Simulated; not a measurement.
# Preparing GaN (P6_3mc) as a host crystal, part 3 of 3

Aim: the runs on the perfect crystal GaN (P6_3mc) that a defect calculation needs first.

Plane-wave PAW DFT, r2SCAN; single point of the host's primitive cell on a dense mesh; PAW set soft_1 (the session's first sound run).

So far: The structure; Primitive cell on a dense mesh; Self-consistent run; Defect free supercell relaxed from its symmetric sites.

## 5. Defect free supercell relaxed from displaced atoms

This step: plane-wave PAW DFT, r2SCAN; relaxation of the defect-free supercell from random displacements, a test of the host's stability; PAW set soft_1.

pristine.rattled/input.yaml

```yaml
crystal:
  lattice:
    - [9.6930648988, 0.0, 0.0]
    - [-4.8465324494, 8.3944404429, 0.0]
    - [0.0, 0.0, 10.5231781777]
  atoms:
    - { symbol: Ga, position: [0.2222222222, 0.1111111111, 0.249553118] }
    - { symbol: Ga, position: [0.1111111111, 0.2222222222, 0.499553118] }
    - { symbol: "N", position: [0.2222222222, 0.1111111111, 0.437946882] }
    - { symbol: "N", position: [0.1111111111, 0.2222222222, 0.187946882] }
    - { symbol: Ga, position: [0.2222222222, 0.1111111111, 0.749553118] }
    - { symbol: Ga, position: [0.1111111111, 0.2222222222, 0.999553118] }
    - { symbol: "N", position: [0.2222222222, 0.1111111111, 0.937946882] }
    - { symbol: "N", position: [0.1111111111, 0.2222222222, 0.687946882] }
    - { symbol: Ga, position: [0.2222222222, 0.4444444444, 0.249553118] }
    - { symbol: Ga, position: [0.1111111111, 0.5555555556, 0.499553118] }
    - { symbol: "N", position: [0.2222222222, 0.4444444444, 0.437946882] }
    - { symbol: "N", position: [0.1111111111, 0.5555555556, 0.187946882] }
    - { symbol: Ga, position: [0.2222222222, 0.4444444444, 0.749553118] }
    - { symbol: Ga, position: [0.1111111111, 0.5555555556, 0.999553118] }
    - { symbol: "N", position: [0.2222222222, 0.4444444444, 0.937946882] }
    - { symbol: "N", position: [0.1111111111, 0.5555555556, 0.687946882] }
    - { symbol: Ga, position: [0.2222222222, 0.7777777778, 0.249553118] }
    - { symbol: Ga, position: [0.1111111111, 0.8888888889, 0.499553118] }
    - { symbol: "N", position: [0.2222222222, 0.7777777778, 0.437946882] }
    - { symbol: "N", position: [0.1111111111, 0.8888888889, 0.187946882] }
    - { symbol: Ga, position: [0.2222222222, 0.7777777778, 0.749553118] }
    - { symbol: Ga, position: [0.1111111111, 0.8888888889, 0.999553118] }
    - { symbol: "N", position: [0.2222222222, 0.7777777778, 0.937946882] }
    - { symbol: "N", position: [0.1111111111, 0.8888888889, 0.687946882] }
    - { symbol: Ga, position: [0.5555555556, 0.1111111111, 0.249553118] }
    - { symbol: Ga, position: [0.4444444444, 0.2222222222, 0.499553118] }
    - { symbol: "N", position: [0.5555555556, 0.1111111111, 0.437946882] }
    - { symbol: "N", position: [0.4444444444, 0.2222222222, 0.187946882] }
    - { symbol: Ga, position: [0.5555555556, 0.1111111111, 0.749553118] }
    - { symbol: Ga, position: [0.4444444444, 0.2222222222, 0.999553118] }
    - { symbol: "N", position: [0.5555555556, 0.1111111111, 0.937946882] }
    - { symbol: "N", position: [0.4444444444, 0.2222222222, 0.687946882] }
    - { symbol: Ga, position: [0.5555555556, 0.4444444444, 0.249553118] }
    - { symbol: Ga, position: [0.4444444444, 0.5555555556, 0.499553118] }
    - { symbol: "N", position: [0.5555555556, 0.4444444444, 0.437946882] }
    - { symbol: "N", position: [0.4444444444, 0.5555555556, 0.187946882] }
    - { symbol: Ga, position: [0.5555555556, 0.4444444444, 0.749553118] }
    - { symbol: Ga, position: [0.4444444444, 0.5555555556, 0.999553118] }
    - { symbol: "N", position: [0.5555555556, 0.4444444444, 0.937946882] }
    - { symbol: "N", position: [0.4444444444, 0.5555555556, 0.687946882] }
    - { symbol: Ga, position: [0.5555555556, 0.7777777778, 0.249553118] }
    - { symbol: Ga, position: [0.4444444444, 0.8888888889, 0.499553118] }
    - { symbol: "N", position: [0.5555555556, 0.7777777778, 0.437946882] }
    - { symbol: "N", position: [0.4444444444, 0.8888888889, 0.187946882] }
    - { symbol: Ga, position: [0.5555555556, 0.7777777778, 0.749553118] }
    - { symbol: Ga, position: [0.4444444444, 0.8888888889, 0.999553118] }
    - { symbol: "N", position: [0.5555555556, 0.7777777778, 0.937946882] }
    - { symbol: "N", position: [0.4444444444, 0.8888888889, 0.687946882] }
    - { symbol: Ga, position: [0.8888888889, 0.1111111111, 0.249553118] }
    - { symbol: Ga, position: [0.7777777778, 0.2222222222, 0.499553118] }
    - { symbol: "N", position: [0.8888888889, 0.1111111111, 0.437946882] }
    - { symbol: "N", position: [0.7777777778, 0.2222222222, 0.187946882] }
    - { symbol: Ga, position: [0.8888888889, 0.1111111111, 0.749553118] }
    - { symbol: Ga, position: [0.7777777778, 0.2222222222, 0.999553118] }
    - { symbol: "N", position: [0.8888888889, 0.1111111111, 0.937946882] }
    - { symbol: "N", position: [0.7777777778, 0.2222222222, 0.687946882] }
    - { symbol: Ga, position: [0.8888888889, 0.4444444444, 0.249553118] }
    - { symbol: Ga, position: [0.7777777778, 0.5555555556, 0.499553118] }
    - { symbol: "N", position: [0.8888888889, 0.4444444444, 0.437946882] }
    - { symbol: "N", position: [0.7777777778, 0.5555555556, 0.187946882] }
    - { symbol: Ga, position: [0.8888888889, 0.4444444444, 0.749553118] }
    - { symbol: Ga, position: [0.7777777778, 0.5555555556, 0.999553118] }
    - { symbol: "N", position: [0.8888888889, 0.4444444444, 0.937946882] }
    - { symbol: "N", position: [0.7777777778, 0.5555555556, 0.687946882] }
    - { symbol: Ga, position: [0.8888888889, 0.7777777778, 0.249553118] }
    - { symbol: Ga, position: [0.7777777778, 0.8888888889, 0.499553118] }
    - { symbol: "N", position: [0.8888888889, 0.7777777778, 0.437946882] }
    - { symbol: "N", position: [0.7777777778, 0.8888888889, 0.187946882] }
    - { symbol: Ga, position: [0.8888888889, 0.7777777778, 0.749553118] }
    - { symbol: Ga, position: [0.7777777778, 0.8888888889, 0.999553118] }
    - { symbol: "N", position: [0.8888888889, 0.7777777778, 0.937946882] }
    - { symbol: "N", position: [0.7777777778, 0.8888888889, 0.687946882] }
basis:
  ecutwfc: 500
  xc_grid: 2
hamiltonian:
  xc: r2scan
  pseudopotentials: { kind: paw, paw: { folder: soft_1 } }
kpoints:
  mp_grid: { grid: [1, 1, 1], shift: [0.25, 0.25, 0.25] }
scf:
  occupations: { method: fermi_dirac, width: 0.01 }
  max_iter: 80
output:
  forces: true
relax:
  f_tol: 0.01
  max_steps: 120
  random_displacement: { amplitude: 0.08, seed: 8445 }
checkpoint:
  write: "../pristine.rattled.run"
  compress: false
  write_wavefunctions: false
  write_every: 100000
```

The run is started by

```
$ dft run input.yaml --threads 8 --pin off --max-ram 15073MiB --backend cpu --events-out ev --progress --plain --runs-dir out
```

Numbers of over 12 decimals in the logs are rounded to 6 here.

The program printed:

```text
[...]
Crystal: 72 atoms, lattice volume = 856.248 Å³
Basis set: ecut = 500 eV, 21801 PW (Γ), exchange–correlation on 144×144×160 points (8 copies of the dense FFT grid, shifted against one another)
Bands: 396, of which v1, the nominal top of the filled ones, is band 324 counted from 1 (323 counted from 0)
Symmetry: 1 space group operations
k-points: 1
[...]
SCF iter   1: F=—  HF=-150362.697610 eV  |F-HF|=—  |Δ(HF+E_count)|=         —  Δρ=1.11e-1  dr2=8.35e1  dr2_τ=9.19e0  ethr=3.10e-3  ⟨swp⟩=5.0  Hψ=1224  notcnv=0  defer=7
[...]
SCF iter  10: F=-150346.733352 eV  HF=-150346.733352 eV  |F-HF|=5.12e-7  |Δ(HF+E_count)|=   2.62e-7  Δρ=8.61e-6  dr2=6.52e-7  dr2_τ=8.14e-8  ethr=3.86e-10  ⟨swp⟩=3.0  Hψ=1027  notcnv=0
SCF 1 converged in 10 iterations: F = -150346.733352 eV  dr2 = 6.52e-7
[...]
relax step   1: F+E_penalty+E_count = -150346.73335174 eV  Δ(F+E_penalty+E_count) = +0.000e0 eV  max|allowed force component| = 2.894e0 eV/Å  Δτ_max = 0.0000 Å  (10 SCF iters, dr2 threshold 2.50e-6 eV, accepted)
[... the SCF cycles and remarks between the steps are left out from here to the last step ...]
relax step   2: F+E_penalty+E_count = -150349.71931850 eV  Δ(F+E_penalty+E_count) = -2.986e0 eV  max|allowed force component| = 1.379e0 eV/Å  Δτ_max = 0.0974 Å  (7 SCF iters, dr2 threshold 1.00e-4 eV, accepted)
relax step   3: F+E_penalty+E_count = -150350.68485215 eV  Δ(F+E_penalty+E_count) = -9.655e-1 eV  max|allowed force component| = 1.915e-2 eV/Å  Δτ_max = 0.0736 Å  (6 SCF iters, dr2 threshold 1.00e-4 eV, accepted)
relax step   4: F+E_penalty+E_count = -150350.68487748 eV  Δ(F+E_penalty+E_count) = -2.533e-5 eV  max|allowed force component| = 2.001e-2 eV/Å  Δτ_max = 0.0000 Å  (5 SCF iters, accepted)
SCF iter   1: F=—  HF=-150350.684379 eV  |F-HF|=—  |Δ(HF+E_count)|=         —  Δρ=3.70e-4  dr2=4.15e-4  dr2_τ=1.14e-3  ethr=9.41e-7  ⟨swp⟩=2.0  Hψ=770  notcnv=0  defer=45
[...]
SCF iter   6: F=-150350.685262 eV  HF=-150350.685262 eV  |F-HF|=1.55e-8  |Δ(HF+E_count)|=   4.25e-8  Δρ=1.47e-6  dr2=1.42e-8  dr2_τ=1.05e-9  ethr=1.54e-11  ⟨swp⟩=3.0  Hψ=1027  notcnv=0
SCF 5 converged in 6 iterations: F = -150350.685262 eV  dr2 = 1.42e-8
relax step   5: F+E_penalty+E_count = -150350.68526199 eV  Δ(F+E_penalty+E_count) = -3.845e-4 eV  max|allowed force component| = 6.751e-3 eV/Å  Δτ_max = 0.0020 Å  (6 SCF iters, accepted)
[...]
SCF iter   2: F=-150350.685262 eV  HF=-150350.685262 eV  |F-HF|=1.57e-9  |Δ(HF+E_count)|=   3.32e-9  Δρ=6.65e-7  dr2=3.38e-9  dr2_τ=2.01e-10  ethr=2.19e-12  ⟨swp⟩=3.0  Hψ=1048  notcnv=0
SCF 6 converged in 2 iterations: F = -150350.685262 eV  dr2 = 3.38e-9
SCF converged after 2 iterations
Free energy (F): -150350.685262 eV
[...]
Internal energy: -150350.685262 eV  (E = F + TS)
E sigma→0 (E₀):  -150350.685262 eV
Fermi energy:    10.431194 eV
[...]
--- Forces (eV/Å), atoms counted from 1 ---
  atom   1  Ga     0.00056133     0.00465636     0.00044170
  atom   2  Ga     0.00199704     0.00164684    -0.00588665
  atom   3  N     -0.00196014     0.00117489     0.00233817
  atom   4  N      0.00150288     0.00056299     0.00206414
  atom   5  Ga     0.00244220    -0.00210619    -0.00481508
  atom   6  Ga     0.00209597    -0.00060868    -0.00178493
  atom   7  N      0.00165233     0.00209490     0.00363243
  atom   8  N     -0.00027190    -0.00102274     0.00302695
  atom   9  Ga    -0.00211240     0.00046229     0.00064761
  atom  10  Ga    -0.00175536    -0.00317681     0.00196600
  atom  11  N      0.00071741     0.00018985     0.00316994
  atom  12  N      0.00429334    -0.00065316     0.00027540
  atom  13  Ga     0.00096386     0.00419387    -0.00193546
  atom  14  Ga     0.00032315     0.00218672    -0.00229766
  atom  15  N      0.00077386    -0.00174638     0.00325231
  atom  16  N     -0.00064691    -0.00166166    -0.00189195
  atom  17  Ga     0.00177751    -0.00252284     0.00298800
  atom  18  Ga     0.00208880    -0.00266666    -0.00307491
  atom  19  N      0.00091673     0.00088825     0.00022970
  atom  20  N      0.00082598    -0.00052818    -0.00267080
  atom  21  Ga     0.00103660     0.00115218     0.00099648
  atom  22  Ga    -0.00170850    -0.00050383     0.00047983
  atom  23  N     -0.00146297    -0.00034920     0.00003969
  atom  24  N      0.00035746    -0.00114388     0.00146872
  atom  25  Ga    -0.00056071     0.00025524     0.00315597
  atom  26  Ga     0.00035464     0.00154424    -0.00314928
  atom  27  N     -0.00058835    -0.00005719    -0.00019756
  atom  28  N     -0.00129306     0.00111941     0.00468449
  atom  29  Ga     0.00120541     0.00106001    -0.00358944
  atom  30  Ga     0.00088045    -0.00099288    -0.00668971
  atom  31  N     -0.00194282    -0.00052738     0.00359684
  atom  32  N     -0.00014937    -0.00068722     0.00257117
  atom  33  Ga    -0.00330089    -0.00333139    -0.00356351
  atom  34  Ga    -0.00119982    -0.00227548    -0.00450930
  atom  35  N      0.00114379    -0.00098096     0.00165318
  atom  36  N     -0.00000939     0.00086291    -0.00074322
  atom  37  Ga     0.00115616     0.00158271     0.00069787
  atom  38  Ga    -0.00113172    -0.00051753     0.00296518
  atom  39  N      0.00061059     0.00174583    -0.00018600
  atom  40  N     -0.00114424    -0.00195428     0.00096048
[...]
atom  61  Ga    -0.00200497     0.00321451     0.00037662
  atom  62  Ga    -0.00456514     0.00064451    -0.00537764
  atom  63  N     -0.00096112    -0.00012377    -0.00117407
  atom  64  N      0.00171531    -0.00169618    -0.00145366
  atom  65  Ga     0.00141667    -0.00091343     0.00266722
  atom  66  Ga    -0.00196932     0.00090607     0.00097099
  atom  67  N      0.00045130     0.00166791    -0.00205699
  atom  68  N     -0.00033304    -0.00097816     0.00039730
  atom  69  Ga     0.00228905     0.00087170     0.00273109
  atom  70  Ga     0.00007048    -0.00165117    -0.00296004
  atom  71  N      0.00066417    -0.00366158    -0.00064719
  atom  72  N     -0.00157874    -0.00371997    -0.00033339
  max |Σ_I F_I| component: 5.27e-3 eV/Å
--- Relaxed structure (5 steps of the walk, 5 accepted, 0 SCFs on fresh bases) ---
  F+E_penalty+E_count = -150350.68526199 eV   max|allowed force component| = 6.751e-3 eV/Å
  atoms:
    - { symbol: Ga, position: [0.221768, 0.110386, 0.249644] }
    - { symbol: Ga, position: [0.110324, 0.221879, 0.499672] }
    - { symbol: N, position: [0.221436, 0.110751, 0.438131] }
    - { symbol: N, position: [0.110646, 0.221506, 0.188128] }
    - { symbol: Ga, position: [0.221784, 0.110445, 0.749691] }
    - { symbol: Ga, position: [0.110333, 0.221897, 0.999655] }
    - { symbol: N, position: [0.221424, 0.110751, 0.938145] }
    - { symbol: N, position: [0.110657, 0.221520, 0.688134] }
    - { symbol: Ga, position: [0.221819, 0.443752, 0.249636] }
    - { symbol: Ga, position: [0.110381, 0.555254, 0.499621] }
    - { symbol: N, position: [0.221446, 0.444085, 0.438126] }
    - { symbol: N, position: [0.110657, 0.554862, 0.188144] }
    - { symbol: Ga, position: [0.221771, 0.443729, 0.749653] }
    - { symbol: Ga, position: [0.110348, 0.555208, 0.999661] }
    - { symbol: N, position: [0.221445, 0.444094, 0.938126] }
    - { symbol: N, position: [0.110684, 0.554867, 0.688144] }
    - { symbol: Ga, position: [0.221797, 0.777117, 0.249630] }
    - { symbol: Ga, position: [0.110338, 0.888585, 0.499677] }
    - { symbol: N, position: [0.221434, 0.777444, 0.438139] }
    - { symbol: N, position: [0.110650, 0.888183, 0.188145] }
    - { symbol: Ga, position: [0.221788, 0.777087, 0.749644] }
    - { symbol: Ga, position: [0.110357, 0.888551, 0.999634] }
    - { symbol: N, position: [0.221460, 0.777424, 0.938148] }
    - { symbol: N, position: [0.110663, 0.888208, 0.688155] }
    - { symbol: Ga, position: [0.555131, 0.110415, 0.249634] }
    - { symbol: Ga, position: [0.443663, 0.221864, 0.499665] }
    - { symbol: N, position: [0.554771, 0.110746, 0.438141] }
    - { symbol: N, position: [0.443996, 0.221506, 0.188141] }
    - { symbol: Ga, position: [0.555113, 0.110414, 0.749674] }
    - { symbol: Ga, position: [0.443669, 0.221890, 0.999698] }
    - { symbol: N, position: [0.554781, 0.110760, 0.938139] }
    - { symbol: N, position: [0.443981, 0.221505, 0.688140] }
    - { symbol: Ga, position: [0.555161, 0.443768, 0.249684] }
    - { symbol: Ga, position: [0.443690, 0.555231, 0.499679] }
    - { symbol: N, position: [0.554773, 0.444089, 0.438154] }
    - { symbol: N, position: [0.444012, 0.554837, 0.188133] }
    - { symbol: Ga, position: [0.555125, 0.443731, 0.749648] }
    - { symbol: Ga, position: [0.443700, 0.555213, 0.999617] }
    - { symbol: N, position: [0.554782, 0.444065, 0.938149] }
    - { symbol: N, position: [0.444005, 0.554851, 0.688153] }
    - { symbol: Ga, position: [0.555146, 0.777078, 0.249632] }
    - { symbol: Ga, position: [0.443676, 0.888544, 0.499656] }
    - { symbol: N, position: [0.554775, 0.777416, 0.438135] }
    - { symbol: N, position: [0.444010, 0.888189, 0.188143] }
    - { symbol: Ga, position: [0.555110, 0.777082, 0.749630] }
    - { symbol: Ga, position: [0.443701, 0.888566, 0.999660] }
    - { symbol: N, position: [0.554759, 0.777417, 0.938147] }
    - { symbol: N, position: [0.444018, 0.888186, 0.688145] }
    - { symbol: Ga, position: [0.888451, 0.110400, 0.249633] }
    - { symbol: Ga, position: [0.776999, 0.221857, 0.499650] }
    - { symbol: N, position: [0.888104, 0.110742, 0.438135] }
    - { symbol: N, position: [0.777325, 0.221514, 0.188130] }
    - { symbol: Ga, position: [0.888449, 0.110394, 0.749649] }
    - { symbol: Ga, position: [0.777005, 0.221854, 0.999651] }
    - { symbol: N, position: [0.888122, 0.110746, 0.938128] }
    - { symbol: N, position: [0.777322, 0.221516, 0.688147] }
    - { symbol: Ga, position: [0.888468, 0.443734, 0.249621] }
    - { symbol: Ga, position: [0.777038, 0.555228, 0.499629] }
    - { symbol: N, position: [0.888125, 0.444090, 0.438145] }
    - { symbol: N, position: [0.777330, 0.554844, 0.188144] }
    - { symbol: Ga, position: [0.888472, 0.443733, 0.749643] }
    - { symbol: Ga, position: [0.777049, 0.555210, 0.999674] }
    - { symbol: N, position: [0.888122, 0.444070, 0.938156] }
    - { symbol: N, position: [0.777329, 0.554851, 0.688149] }
    - { symbol: Ga, position: [0.888458, 0.777087, 0.249633] }
    - { symbol: Ga, position: [0.777014, 0.888538, 0.499634] }
    - { symbol: N, position: [0.888102, 0.777412, 0.438145] }
    - { symbol: N, position: [0.777338, 0.888186, 0.188137] }
    - { symbol: Ga, position: [0.888433, 0.777073, 0.749637] }
    - { symbol: Ga, position: [0.777011, 0.888554, 0.999653] }
    - { symbol: N, position: [0.888112, 0.777436, 0.938152] }
    - { symbol: N, position: [0.777342, 0.888201, 0.688136] }
```

It took 85 s on 8 threads of Arm Neoverse V1, shared host; peak memory 2.6 GiB; 11 min of CPU time.

The steps of the relaxation:

```
step  energy less that of the first step (eV)  largest force component (eV/Å)
   1                                   0.0000                          2.8945
   2                                  -2.9860                          1.3792
   3                                  -3.9515                          0.0191
   4                                  -3.9515                          0.0200
   5                                  -3.9519                          0.0068
```

The relaxation ends 55 meV an atom lower than the displaced start, with a largest force component of 0.0068 eV/Å.

## 6. What came out

```json
{
 "supercell relaxed in its symmetry less the displaced and relaxed one": "0.000 eV",
 "energy an atom at one point at (¼, ¼, ¼) less that on the dense mesh": "-0.022 eV"
}
```

**Reading.** Step 5: The energy fell by 3.952 eV from the randomly displaced start; the atoms end within 0.005 Å of the sites as typed, once the mean shift is taken out. The displaced cell ends within 0.01 eV of the symmetric one relaxed in its symmetry, so no lower structure shows in this supercell. All at zero temperature.

[Logs are printed without paths, hosts, clocks, repeated set-up lines and the standing remarks that a program may print on its own settings, such as how far it seeks lower states.]

[Hosts, paths, dates, database ids (printed as entryN), source tags and the programs' standing remarks are cut or masked in the printed files.]

[Runs of the host that timed out are not shown.]

[For some hosts the program warned that the k-mesh of the response run may be too coarse for force constants and the static dielectric constant; such warnings are not always shown.]

[The program warned that the k-mesh of a response run behind this text may be too coarse: force constants, and the static dielectric constant and all else formed from them, are not shown converged.]
